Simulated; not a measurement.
# The antisite Mg_B in MgB2C2 (Pnnm) at charge 0, part 3 of 3

Aim: the structure, spin and electronic states of Mg_B in MgB2C2 (Pnnm) with charge 0. The model is a cell of 80 host atoms with 1 B taken out and 1 Mg put in.

Plane-wave PAW DFT, PBEsol, r2SCAN and LDA; relaxation and single points of a defect supercell.

So far. Step 3 (Single point): Under PBEsol at the first k-point of a 2×2×2 shifted mesh, the highest filled state is spin up, spread over 12 of 80 atoms, and the lowest empty one, 0.39 eV above it, is spin down, spread over 10 of 80 atoms.

**4. Single point on the relaxed structure, r2SCAN**

Level of this step: plane-wave PAW DFT, r2SCAN; single point of a neutral defect supercell on the structure relaxed with PBEsol.

r2SCAN on the same structure is run to see how far the result rests on the functional, though not on the errors that semilocal functionals share; the sampling changes too, to the zone centre alone, so differences hold both changes. This run also reports how far each state near the gap is spread, and the spin density at the nuclei.

The sampling is now the zone centre alone.

File q0_M1.r2scan/input.yaml:

```yaml
crystal:
  checkpoint: "../q0_M1.relax.run"
  host: checkpoint
basis:
  ecutwfc: 500
  xc_grid: 2
hamiltonian:
  xc: r2scan
kpoints:
  mp_grid: { grid: [1, 1, 1] }
magnetization:
  spin_polarized: true
  initial_magnetization: 1
  spin_locking: { lock_magnetization: hard }
scf:
  occupations: { method: fermi_dirac, width: 0.01 }
  max_iter: 100
output:
  forces: true
  eigenvalues: true
  charged_corrections:
    epsilon: [10.49, 6.47, 9.37]
    static_epsilon: [15.98, 10.31, 13.23]
    defect_position: [0.423087, 0.806538, 0.5]
  eigenstates: { localisation: true }
  populations: true
  efg: {}
  band_densities: [{ bands: [v1, v1] }, { bands: [c1, c1] }]
  write_density: true
  write_potential: true
  volumetric_format: npy
checkpoint:
  write: "../q0_M1.r2scan.run"
  compress: false
  write_wavefunctions: false
  write_every: 100000
```

The run is started by

```console
dft run input.yaml --threads 4 --pin off --max-ram 6594MiB --backend cpu --events-out ev --progress --plain --runs-dir out
```

Numbers of over 12 decimals in the logs are rounded to 6 here.

What it wrote:

```text
[...]
Warning: This run holds its total moment fixed (magnetization.spin_locking.lock_magnetization: hard) and mixes its density by anderson or broyden (scf.mixing.algorithm, typed or taken by auto). [...]
[...]
Crystal: 80 atoms, lattice volume = 732.606 Å³
Basis set: ecut = 500 eV, 18615 PW (Γ), exchange–correlation on 128×128×162 points (8 copies of the dense FFT grid, shifted against one another)
Bands: 276, of which v1, the nominal top of the filled ones, is band 196 counted from 1 (195 counted from 0)
Symmetry: 1 space group operations
[...]
k-points: 1
[...]
Starting moments: Σ|m| = 1 μB on 80 of 80 sites
[...]
--- Löwdin populations: 80 sites ---
  site symbol       q [e]    m [muB]
     0     Mg      8.2987     0.0003
     1     Mg      8.2959    -0.0002
[...]
21     Mg      8.3343     0.0006
[...]
27      B      3.1289    -0.0162
[...]
33      C      4.9721     0.3426
[...]
41     Mg      8.3343     0.0006
  [... 1 atom left out ...]
    43     Mg      8.3399    -0.0059
[...]
47      B      3.1290    -0.0162
    48     Mg      8.4278    -0.0139
  [... 4 atoms left out ...]
    53      C      4.9724     0.3420
  [... 4 atoms left out ...]
    58      C      5.0527     0.0091
  [... 9 atoms left out ...]
    68      B      3.1223     0.0017
  [... 11 atoms left out ...]
  spilling = 0.005424 (of n_electrons = 391.000000)
--- Band densities, each state counted as filled ---
  window                                       electrons  max residual (eV)  cut levels
  bands: [v1, v1]                    1.000000 + 1.000000             9.4e-5           0
  bands: [c1, c1]                    1.000000 + 1.000000             7.2e-5           0
[key lines of the parts left out:]
SCF converged after 15 iterations
Magnetization: 1.0000 μB (196.0000 up, 195.0000 down)
Free energy (F): -45670.845618 eV
Fermi energy:    8.780385 (↑ 9.139024, ↓ 8.765957) eV
```

Wall time 46 s (4 threads of Arm Neoverse V2, shared host); peak memory 1.9 GiB.

Under r2SCAN at the zone centre alone the largest force component on this structure is 0.15 eV/Å, so it isn't at rest in these settings.

Under r2SCAN at the zone centre alone, the highest filled state is spin up, spread over 14 of 80 atoms, and the lowest empty one, 0.70 eV above it, is spin down, spread over 12 of 80 atoms.

The largest moments in the atoms' spheres: C34 0.14, C54 0.14, C14 0.04, C74 0.04, C40 0.02, C80 0.02 μB.

Isotropic hyperfine couplings from the contact spin densities (Fermi contact term with core polarisation, no dipolar part), the largest:

```
atom  isotope  distance from the centre (Å)  contact spin density (e/Å³)  A (MHz)
 C34      13C                          1.75                        0.421     70.1
 C54      13C                          1.74                        0.420     70.0
 B28      11B                          2.70                      -0.0745    -15.8
 B48      11B                          2.70                      -0.0745    -15.8
 C14      13C                          4.25                       0.0814     13.6
```

Spin density in the ab plane at fractional z = 0.500, through the centre, with atoms of Mg and B and C within 0.45 Å of it.

Ten even steps from '_' (-1.18 × 1e-2 e/Å³) to '@' (1.45 × 1e-2 e/Å³), each cell a mean:
```
==============++++==============================
================================================
==================--------======================
============++**==----------====================
============**##++--::::----====================
==============**++--....::----==================
==================::____..----==================
==============----..____..::--==================
================--::____..::--==================
==================--::..::::--==================
====================--------========++++========
============--======================##@@++======
==========================--==========**++======
================================================
======================================----------
======================================------==--
========================================--======
==============================================--
================================================
==============================--================
==========++====================================
==========++**==================================
============****================================
==============**++==============================
```
Columns run along a (8.5 Å), rows up along b (8.5 Å). Atoms in or near the plane, at fractional coordinates: Mg at (0.95, 0.04), Mg at (0.54, 0.47), Mg at (0.31, 0.79), B at (0.92, 0.32), B at (0.08, 0.70), B at (0.58, 0.18), C at (0.23, 0.51), C at (0.72, 0.99), C at (0.28, 0.05), C at (0.79, 0.51).

**5. Single point on the relaxed structure, LDA**

LDA on the same structure is run to see how far the result rests on the functional, though not on the errors that semilocal functionals share.

File q0_M1.lda/input.yaml:

```yaml
crystal:
  checkpoint: "../q0_M1.relax.run"
  host: checkpoint
basis:
  ecutwfc: 420
  xc_grid: 2
hamiltonian:
  xc: lda
kpoints:
  mp_grid: { grid: [1, 1, 1] }
magnetization:
  spin_polarized: true
  initial_magnetization: 1
  spin_locking: { lock_magnetization: hard }
scf:
  occupations: { method: fermi_dirac, width: 0.01 }
  max_iter: 100
output:
  forces: true
  eigenvalues: true
  charged_corrections:
    epsilon: [10.49, 6.47, 9.37]
    static_epsilon: [15.98, 10.31, 13.23]
    defect_position: [0.423087, 0.806538, 0.5]
checkpoint:
  write: "../q0_M1.lda.run"
  compress: false
  write_wavefunctions: false
  write_every: 100000
```

What it wrote:

```text
[...]
Crystal: 80 atoms, lattice volume = 732.606 Å³
Basis set: ecut = 420 eV, 14317 PW (Γ), exchange–correlation on 120×120×150 points (8 copies of the dense FFT grid, shifted against one another)
Bands: 276, of which v1, the nominal top of the filled ones, is band 196 counted from 1 (195 counted from 0)
Symmetry: 1 space group operations
[...]
k-points: 1
[...]
Starting moments: Σ|m| = 1 μB on 80 of 80 sites
[...]
SCF iter   1: F=—  HF=-44795.841060 eV  |F-HF|=—  |Δ(HF+E_count)|=         —  Δρ=5.62e-2 (↑5.62e-2 ↓5.50e-2)  dr2=1.14e2  dr2_m=9.46e-2  M=1.000 μB ∫|m|=1.015 μB  β_m=0.30  ethr=3.10e-3  ⟨swp⟩=6.0  Hψ=2280  notcnv=0  defer=55
[...]
--- Forces (eV/Å), atoms counted from 1 ---
  atom   1  Mg    -0.00190082     0.00374744     0.00151784
  atom   2  Mg     0.00240146     0.00730566     0.00032905
  [... 19 atoms left out ...]
  atom  22  Mg    -0.02916238    -0.01860113     0.02412145
  [... 5 atoms left out ...]
  atom  28  B     -0.03687460    -0.09375693    -0.00189271
  [... 5 atoms left out ...]
  atom  34  C      0.07979131     0.03386012    -0.12745726
  [... 7 atoms left out ...]
  atom  42  Mg    -0.03083883    -0.01876864    -0.02506544
  [... 1 atom left out ...]
  atom  44  Mg    -0.02098017     0.00824967    -0.00079182
  [... 3 atoms left out ...]
  atom  48  B     -0.03529693    -0.09331944    -0.00069969
  atom  49  Mg     0.08054408     0.13378041    -0.00036578
  [... 4 atoms left out ...]
  atom  54  C      0.08018456     0.03345101     0.12802576
  [... 4 atoms left out ...]
  atom  59  C     -0.00655620    -0.14267985     0.00069437
  [... 9 atoms left out ...]
  atom  69  B      0.02936502     0.07261873    -0.02010593
  [... 11 atoms left out ...]
  max |Σ_I F_I| component: 2.43e-5 eV/Å
--- Band table (eV) ---
[...]
[key lines of the parts left out:]
SCF converged after 11 iterations
Magnetization: 1.0000 μB (196.0000 up, 195.0000 down)
Free energy (F): -44756.514775 eV
Fermi energy:    8.497512 (↑ 8.839484, ↓ 8.410266) eV
```

Elapsed: 12 s, on 4 threads; peak memory 1.3 GiB.

Under LDA at the zone centre alone the largest force component on this structure is 0.14 eV/Å, so it isn't at rest in these settings. Filled and empty levels lie 0.30 eV apart, against 0.36 eV under PBEsol at the same k-points.

The largest moments in the atoms' spheres: C34 0.12, C54 0.12, C14 0.04, C74 0.04, C60 0.02, C40 0.02 μB.

From the caveats of place-levels on the PBEsol run of this state at a 2×2×2 shifted mesh, each cut to its opening words:

- charge 0 (1 μB): its sublattices stand up to 0.0606 Å off the host's, which by the two runs' forces adds about +0.08 eV to its energy against the host's, and moves the band [...]
- charge 0 (1 μB): its displacements don't fall off away from the defect: farther atoms stand 0.039 Å off the host's places

**6. Summary of results**

```yaml
charge: 0
total_moment: 1.00 μB, locked in the input
energy_gained_in_the_first_finished_relaxation_of_this_state_as_set_up: 15.55 eV, from the randomly displaced start
largest_displacement_from_the_ideal_sites_pbesol: 1.05 Å
neighbours_of_mg49_pbesol: C 2.12, C 2.15, C 2.15, B 2.41, Mg 2.65, B 2.71, B 2.71 Å
move_of_mg49_off_its_site: 1.05 Å
highest_filled_state_at_the_first_k_point_pbesol_2x2x2_shifted_mesh: spin up, spread over 12 of 80 atoms
lowest_empty_state_at_the_first_k_point_pbesol_2x2x2_shifted_mesh: 0.39 eV above it, spin down, spread over 10 of 80 atoms
highest_filled_state_at_the_first_k_point_r2scan_zone_centre_alone: spin up, spread over 14 of 80 atoms
lowest_empty_state_at_the_first_k_point_r2scan_zone_centre_alone: 0.70 eV above it, spin down, spread over 12 of 80 atoms
largest_contact_hyperfine_coupling_r2scan_zone_centre_alone: 70 MHz (13C, C34)
```

What this shows: At charge 0 the cell relaxes by 15.55 eV from its start (a figure that depends in part on that start) in its first finished relaxation; after the last one (PBEsol) atoms stand up to 1.05 Å from the ideal sites; at the first k-point (PBEsol, 2×2×2 shifted mesh) the highest filled state is spread over 12 of 80 atoms and the lowest empty one lies 0.39 eV above it. place-levels (PBEsol) holds charge 0 at 1 μB, and puts (0/−1) at 0.69 eV above the valence top, with a gap of 1.27 eV. The energy fell by 15.553 eV from the randomly displaced start; against the sites as typed, Mg49 ends farthest off, by 1.05 Å, once the mean shift is taken out. Mg49 ends 1.05 Å from where it was put, so the defect's name tells the start alone. Under PBEsol at a 2×2×2 shifted mesh the largest force component on this structure is 0.28 eV/Å, so it isn't at rest in these settings. Under r2SCAN at the zone centre alone the largest force component on this structure is 0.15 eV/Å, so it isn't at rest in these settings. What this leaves open (PBEsol results): the images are only 8.5 Å apart; PBEsol makes the gap too small and tends to spread out bound carriers; force components of up to 0.28 eV/Å remain in a run at the final settings.

[Logs are printed without paths, hosts, clocks, repeated set-up lines and the standing remarks that a program may print on its own settings, such as how far it seeks lower states.]

[Hosts, paths, dates, database ids (printed as entryN), source tags and the programs' standing remarks are cut or masked in the printed files.]

[A defect's name tells the site on which it was built; relaxed atoms can leave that site.]

[For some hosts the program warned that the k-mesh of the response run may be too coarse for force constants and the static dielectric constant; such warnings are not shown here.]
